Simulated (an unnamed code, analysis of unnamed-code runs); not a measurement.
# A defect in a sheet: Cl_F-Lu_Pb in monolayer PbF4, part 3 of 3

Question: what does Cl_F-Lu_Pb cost in monolayer PbF4, which spin state does it take, and where do its states lie against the vacuum level? Model: a cell of 45 host atoms with 1 F and 1 Pb taken out and 1 Cl and 1 Lu put in, with vacuum above and below.

unnamed code; plane-wave PAW DFT, PBEsol; supercells relaxed in a periodic cell with vacuum, the primitive cell and the final single points with the Coulomb interaction cut along the normal.

So far. Step 4 (Band edges against the vacuum level): The band edges were searched for over the zone, on the density of this mesh. The valence top lies 10.51 eV and the conduction bottom 7.74 eV below the vacuum level: a gap of 2.78 eV. Step 5 (Relaxing the neutral defect): With the common shift of the atoms taken out, the largest displacement is 0.90 Å, and the sheet with its defect is 0.65 Å thicker than the perfect one.

## (6) Energies and states on the vacuum scale

Level of this step: plane-wave PAW DFT, PBEsol, Coulomb cut-off along the normal; single point of a defect in a monolayer on the structure relaxed with PBEsol (unnamed code).

Single points with the cut-off give energies without the images along the normal, and levels against the vacuum; the images in the plane remain.

The cell differs from the one that the last finished run ended in (c 18.000 → 35.000 Å).

q0_M1.point.pbesol/input.yaml reads:

```yaml
crystal:
  lattice:
    - [12.99922525, 0.0, 0.0]
    - [0.0, 12.99922525, 0.0]
    - [0.0, 0.0, 35.0]
  atoms:
    - { symbol: Pb, position: [0.00155626, 0.00056613, 0.49796325] }
    - { symbol: F, position: [0.02342795, -0.01763156, 0.44299498] }
[... 26 atom lines left out ...]
    - { symbol: F, position: [0.50405885, 0.66671686, 0.50550484] }
[... 10 atom lines left out ...]
    - { symbol: F, position: [0.67033176, 0.50166904, 0.49566077] }
    - { symbol: Lu, position: [0.66924273, 0.66682038, 0.48938595] }
[... 1 atom line left out ...]
    - { symbol: Cl, position: [0.60106288, 0.66625947, 0.56503533] }
    - { symbol: F, position: [0.83097857, 0.66677208, 0.5005494] }
    - { symbol: F, position: [0.67052722, 0.83192436, 0.49603346] }
  periodic: [true, true, false]
basis:
  ecutwfc: 420
  xc_grid: 2
hamiltonian:
  xc: pbesol
kpoints:
  mp_grid: { grid: [1, 1, 1] }
magnetization:
  spin_polarized: true
  initial_magnetization: 1
  spin_locking: { lock_magnetization: hard }
scf:
  occupations: { method: fixed }
  max_iter: 60
output:
  forces: true
  eigenvalues: true
  eigenstates: { localisation: true }
  populations: true
  band_densities: [{ bands: [v1, v1] }, { bands: [c1, c1] }]
  write_density: true
  write_potential: true
  volumetric_format: npy
checkpoint:
  write: "../q0_M1.point.pbesol.run"
  compress: false
  write_wavefunctions: false
  write_every: 100000
```

Launch:

```
$ dft run input.yaml --threads 4 --pin off --max-ram 15073MiB --backend cpu --events-out ev --progress --plain --runs-dir out
```

Numbers of over 12 decimals in the logs are rounded to 6 here.

Log:

```text
[...]
Lu: projections on atomic orbitals take those of the free atom [Kr 4d10] 4f14 5s2 5p6 5d1 6s2, of charge +0.00 (hamiltonian.pseudopotentials.projection_atoms); the dataset's partial waves leave at most 5.1e-5 of an orbital's norm unspanned inside its sphere
[...]
Crystal: 45 atoms, lattice volume = 5914.295 Å³
Basis set: ecut = 420 eV, 115589 PW (Γ), exchange–correlation on 180×180×480 points (8 copies of the dense FFT grid, shifted against one another)
Bands: 240, of which v1, the nominal top of the filled ones, is band 195 counted from 1 (194 counted from 0)
Symmetry: 1 space group operations
[...]
k-points: 1
[...]
Starting moments: Σ|m| = 1 μB on 45 of 45 sites
[...]
SCF iter   1: F=—  HF=-137738.881260 eV  |F-HF|=—  |Δ(HF+E_count)|=         —  Δρ=1.92e-2 (↑1.80e-2 ↓1.92e-2)  dr2=7.73e1  dr2_m=4.07e-1  M=1.000 μB ∫|m|=1.102 μB  β_m=0.30  ethr=3.10e-3  ⟨swp⟩=5.0  Hψ=1916  notcnv=0  defer=82
[...]
SCF iter  15: F=-137715.566539 eV  HF=-137715.566539 eV  |F-HF|=1.11e-9  |Δ(HF+E_count)|=   1.19e-9  Δρ=1.30e-7 (↑1.07e-7 ↓1.30e-7)  dr2=1.76e-9  dr2_m=2.90e-10  M=1.000 μB ∫|m|=1.078 μB  ethr=1.00e-12  ⟨swp⟩=14.0  Hψ=3350  notcnv=0
SCF 1 converged in 15 iterations: F = -137715.566539 eV  dr2 = 1.76e-9
[...]
SCF converged after 15 iterations
[...]
Magnetization: 1.0000 μB (195.0000 up, 194.0000 down)
Absolute magnetization: 1.0781 μB (∫|ρ↑−ρ↓|, with the PAW one-centre terms)
[...]
Per-site moments (μB) at R_I (Å): [(-2.667352037754672e-7, 0.808136), (-5.854939653743235e-7, 0.808136), (2.254970467350559e-7, 0.808474), [... 42 left out ...]
Free energy (F): -137715.566539 eV
[...]
Internal energy: -137715.566539 eV  (E = F + TS)
E sigma→0 (E₀):  -137715.566539 eV
Fermi energy:    -9.174524 (↑ -9.304267, ↓ -9.174524) eV
[...]
--- Forces (eV/Å), atoms counted from 1 ---
  atom   1  Pb    -0.01365203    -0.00221198    -0.03239482
  atom   2  F      0.00440796    -0.00083995     0.00015408
  [... 8 atoms left out ...]
  atom  11  Pb     0.01433163     0.00257114    -0.03114063
  [... 1 atom left out ...]
  atom  13  F     -0.00328019    -0.00044348     0.00932755
  [... 15 atoms left out ...]
  atom  29  F     -0.01142523     0.00247204     0.00758787
  [... 8 atoms left out ...]
  atom  38  F      0.00060414     0.00514331     0.01039353
  [... 1 atom left out ...]
  atom  40  F      0.00237600     0.00303672     0.01060684
  atom  41  Lu     0.01170500     0.00374629    -0.03900796
  atom  42  F     -0.00105092    -0.00007523     0.02605362
  atom  43  Cl    -0.00059606    -0.00013096     0.00028494
  atom  44  F     -0.00696899    -0.00208527     0.00227026
  atom  45  F     -0.00204036    -0.00854551     0.01099451
  max |Σ_I F_I| component: 2.45e-5 eV/Å
--- Band table (eV) ---
[...]
° read free of the cell's end (the report's vacuum.weakly_bound_levels)
  °? not known for the slab's own: over its row's bound_up_to_ev there, or no deeper under its free states than its continued_xc_part_ev in size
--- Löwdin populations: 45 sites ---
  site symbol       q [e]    m [muB]
     0     Pb     12.0543    -0.0000
     1      F      7.3922    -0.0000
  [... 8 atoms left out ...]
    10     Pb     12.0528     0.0000
  [... 1 atom left out ...]
    12      F      7.4007    -0.0000
  [... 15 atoms left out ...]
    28      F      7.4051     0.1481
  [... 8 atoms left out ...]
    37      F      7.4022    -0.0000
  [... 1 atom left out ...]
    39      F      7.4529     0.0006
    40     Lu     23.6546    -0.0006
    41      F      7.4207     0.0099
    42     Cl      6.9583     0.8294
    43      F      7.4506     0.0003
    44      F      7.4530     0.0006
  spilling = 0.004481 (of n_electrons = 389.000000)
--- Band densities, each state counted as filled ---
  window                                       electrons  max residual (eV)  cut levels
  bands: [v1, v1]                    1.000000 + 1.000000             3.4e-4           0
  bands: [c1, c1]                    1.000000 + 1.000000             1.4e-4           0
```

Elapsed: 2.8 min, on 4 threads of Arm Neoverse V2, shared host; peak memory 8 GiB.

With the cut-off the largest force on the relaxed structure is 0.041 eV/Å, more than the relaxation left: the change of boundary conditions moves the minimum a little.

From eigenstates.tsv, first k-point; energies on the run's zero. The participation number counts the atoms that a state is spread over, of 45; bands count from 0.

```tsv
spin	band	energy (eV)	occupation	participation	largest share on	share
down	188	-10.189	1.00	1.7	Lu41	0.77
down	189	-10.068	1.00	3.4	Cl43	0.41
down	190	-9.444	1.00	1.7	F42	0.75
down	191	-9.380	1.00	1.8	F42	0.72
down	192	-9.217	1.00	1.3	Cl43	0.87
down	193	-9.175	1.00	3.0	Cl43	0.42
down	194	-8.550	0.00	1.6	Cl43	0.78
down	195	-7.613	0.00	30.4	Pb16	0.04
down	196	-6.921	0.00	19.4	Pb26	0.10
down	197	-6.838	0.00	27.1	Pb11	0.07
down	198	-6.797	0.00	26.5	Pb16	0.06
up	189	-10.194	1.00	1.7	Lu41	0.77
up	190	-10.022	1.00	1.8	Cl43	0.70
up	191	-9.590	1.00	1.3	Cl43	0.89
up	192	-9.458	1.00	1.7	F42	0.73
up	193	-9.369	1.00	1.7	F42	0.74
up	194	-9.304	1.00	2.9	F42	0.46
up	195	-7.619	0.00	30.1	Pb16	0.04
up	196	-6.928	0.00	19.0	Pb26	0.11
up	197	-6.844	0.00	26.5	Pb11	0.08
up	198	-6.797	0.00	26.5	Pb16	0.06
up	199	-6.474	0.00	33.1	Pb31	0.06
```

Under PBEsol at the zone centre alone, the highest filled state is spin down, spread over 3 of 45 atoms, and the lowest empty one, 0.62 eV above it, is spin down, spread over 2 of 45 atoms.

Löwdin populations of the atoms near the centre, and their excess over far atoms of the same element, which can also hold differences between inequivalent host sites (the log counts sites from 0):

```tsv
atom	distance from the centre (Å)	electrons	excess
Lu41	1.36	23.655	-
Cl43	1.55	6.958	-
F29	2.26	7.405	-0.017
F44	2.34	7.451	0.029
F45	2.42	7.453	0.031
F40	2.43	7.453	0.031
F42	3.28	7.421	-0.001
F13	4.33	7.401	-0.021
```

The largest moments in the atoms' spheres: Cl43 0.62, F29 0.15, F42 0.01, F27 0.01, Lu41 0.01, F28 0.00 μB.

Spin density in the ca plane at fractional y = 0.667, through the centre, with atoms of Pb and F and Lu and Cl within 0.45 Å of it.

Values in e/Å³, 13 rows by 16 columns, each cell a mean:
```
0.00 0.00 0.00 0.00 0.00 0.00 0.00 0.00 0.00 0.00 0.00 0.00 0.00 0.00 0.00 0.00
0.00 0.00 0.00 0.00 0.00 0.00 0.00 0.00 0.00 0.00 0.00 0.00 0.00 0.00 0.00 0.00
0.00 0.00 0.00 0.00 0.00 0.00 0.00 0.00 0.00 0.00 0.00 0.00 0.00 0.00 0.00 0.00
0.00 0.00 0.00 0.00 0.00 0.00 0.00 0.00 0.00 0.02 0.01 0.00 0.00 0.00 0.00 0.00
0.00 0.00 0.00 0.00 0.01 0.01 0.01 0.00 0.02 0.22 0.13 0.00 0.00 0.00 0.00 0.00
0.00 0.00 0.00 0.00 0.00 0.00 0.00 0.02 0.14 0.22 0.03 0.00 0.00 0.00 0.00 0.00
0.00 0.00 0.00 0.00 0.00 0.00 0.03 0.20 0.01 0.03 0.00 0.00 0.00 0.00 0.00 0.00
0.00 0.00 0.00 0.00 0.00 0.00 0.00 0.00 0.00 0.00 0.00 0.00 0.00 0.00 0.00 0.00
0.00 0.00 0.00 0.00 0.00 0.01 0.00 0.00 0.00 0.01 0.00 0.00 0.00 0.00 0.00 0.00
0.00 0.00 0.00 0.00 0.00 0.00 0.00 0.00 0.00 0.00 0.00 0.00 0.00 0.00 0.00 0.00
0.00 0.00 0.00 0.00 0.00 0.00 0.00 0.00 0.00 0.00 0.00 0.00 0.00 0.00 0.00 0.00
0.00 0.00 0.00 0.00 0.00 0.00 0.00 0.00 0.00 0.00 0.00 0.00 0.00 0.00 0.00 0.00
0.00 0.00 0.00 0.00 0.00 0.00 0.00 0.00 0.00 0.00 0.00 0.00 0.00 0.00 0.00 0.00
```
Columns run along c (16.0 Å, from fractional 0.30 to 0.76 of the cell), rows up along a (13.0 Å). Atoms in or near the plane, at fractional coordinates: Pb at (0.50, 0.00), F at (0.45, 0.01), F at (0.56, 0.99), F at (0.51, 0.17), Pb at (0.51, 0.33), F at (0.45, 0.33), F at (0.56, 0.34), F at (0.51, 0.50), Lu at (0.49, 0.67), F at (0.43, 0.66), Cl at (0.57, 0.60), F at (0.50, 0.83).

Electrostatic potential energy in the ca plane at fractional y = 0.667, through the centre, with atoms of Pb and F and Lu and Cl within 0.45 Å of it. With pseudopotentials it is smooth inside the atoms' cores, unlike the true potential.

Values in eV, 13 rows by 16 columns, each cell a mean:
```
  0   0   0   0  -2 -17 -24 -40 -20 -26  -1   0   0   0   0   0
  0   0   0   0   0  -1 -10 -23  -3  -1   0   0   0   0   0   0
  0   0   0   0   0  -2 -14 -28  -2  -1  -1  -1   0   0   0   0
  0   0   0   1  -5  -9 -34 -25  -4  -3  -2  -1   0   0   0   0
  0   0   1   0 -28 -28 -46 -35 -12 -34  -9  -1  -1   0   0   0
  0   0   0   1   0  -3 -11 -17 -14 -41 -10  -1   0   0   0   0
  0   0   0   0   0  -1 -10 -42  -4  -3  -1   0   0   0   0   0
  0   0   0   0   0  -3  -9 -24  -8  -5   0   0   0   0   0   0
  0   0   0   0  -4 -44 -32 -40 -31 -44  -2   0   0   0   0   0
  0   0   0   0   0  -7 -12 -30 -11  -4   0   0   0   0   0   0
  0   0   0   0   0  -1  -5 -40  -5  -1   0   0   0   0   0   0
  0   0   0   0   0  -1  -6 -22  -4  -1   0   0   0   0   0   0
  0   0   0   0  -7 -37 -28 -41 -21 -22  -1   0   0   0   0   0
```
Columns run along c (16.0 Å, from fractional 0.30 to 0.76 of the cell; values clipped at the 3rd and 97th percentile), rows up along a (13.0 Å). Atoms in or near the plane, at fractional coordinates: Pb at (0.50, 0.00), F at (0.45, 0.01), F at (0.56, 0.99), F at (0.51, 0.17), Pb at (0.51, 0.33), F at (0.45, 0.33), F at (0.56, 0.34), F at (0.51, 0.50), Lu at (0.49, 0.67), F at (0.43, 0.66), Cl at (0.57, 0.60), F at (0.50, 0.83).

Valence density in the ca plane at fractional y = 0.667, through the centre, with atoms of Pb and F and Lu and Cl within 0.45 Å of it. It is the smooth field of the valence electrons, not physical close to the nuclei.

Values in e/Å³, 13 rows by 16 columns, each cell a mean:
```
 0  0  0  0  0  2  1  3  1  4  0  0  0  0  0  0
 0  0  0  0  0  0  1  2  0  0  0  0  0  0  0  0
 0  0  0  0  0  0  1  4  0  0  0  0  0  0  0  0
 0  0  0  0  1  1  5  2  0  0  0  0  0  0  0  0
 0  0  0  0  4  3 14  6  1  1  0  0  0  0  0  0
 0  0  0  0  0  0  0  1  1  1  0  0  0  0  0  0
 0  0  0  0  0  0  1  6  0  0  0  0  0  0  0  0
 0  0  0  0  0  0  0  1  0  0  0  0  0  0  0  0
 0  0  0  0  0  6  1  6  1  6  0  0  0  0  0  0
 0  0  0  0  0  1  0  1  0  0  0  0  0  0  0  0
 0  0  0  0  0  0  0  6  0  0  0  0  0  0  0  0
 0  0  0  0  0  0  0  2  0  0  0  0  0  0  0  0
 0  0  0  0  1  5  1  4  1  3  0  0  0  0  0  0
```
Columns run along c (16.0 Å, from fractional 0.30 to 0.76 of the cell), rows up along a (13.0 Å). Atoms in or near the plane, at fractional coordinates: Pb at (0.50, 0.00), F at (0.45, 0.01), F at (0.56, 0.99), F at (0.51, 0.17), Pb at (0.51, 0.33), F at (0.45, 0.33), F at (0.56, 0.34), F at (0.51, 0.50), Lu at (0.49, 0.67), F at (0.43, 0.66), Cl at (0.57, 0.60), F at (0.50, 0.83).

Formation energy from total energies, with F (F2 molecule), Cl (Cl2 molecule), Pb (fcc) and Lu (hcp) as references:

```tsv
total moment (μB)	formation energy (eV)
1	-4.78
```

At the limits that the elements set: -13.84 eV (F-rich) and -7.05 eV (Pb-rich); other compounds of these elements are not counted.

## (7) Results

```
valence top of the perfect sheet below vacuum     : 10.51 eV
gap of the perfect sheet (PBEsol)                 : 2.78 eV
largest displacement, common shift taken out      : 0.90 Å
atoms nearest to the centre                       : Lu 1.36, Cl 1.55, F 2.26, F 2.34, F 2.42, F 2.43 Å
formation energy, elements as references (PBEsol) : -4.78 eV
moment of the lowest state among those obtained   : 1 μB
```

What this shows: Under PBEsol the neutral defect costs -4.78 eV against the perfect sheet and the elements' reference phases, so it is downhill from them, with the moment held at 1 μB, the only one obtained. Keep in mind: the images lie 13.0 Å apart in the plane; semilocal functionals make the gap too small and spread bound carriers; Kohn–Sham levels are not transition levels, and excitons, strong in sheets, are left out; spin–orbit coupling, which matters for the heavy atoms here, is left out; the binding of the gas molecule that sets a chemical potential is uncorrected; a free-standing sheet, no substrate.

[Logs are printed without paths, hosts, clocks, repeated set-up lines and the standing remarks that a program may print on its own settings, such as how far it seeks lower states.]

[Hosts, paths, dates, database ids (printed as entryN), source tags and the programs' standing remarks are cut or masked in the printed files.]

[Maps of the electrostatic potential energy from the unnamed code leave out the sawtooth potential of an applied field or a dipole correction, so their vacuum need not be flat.]
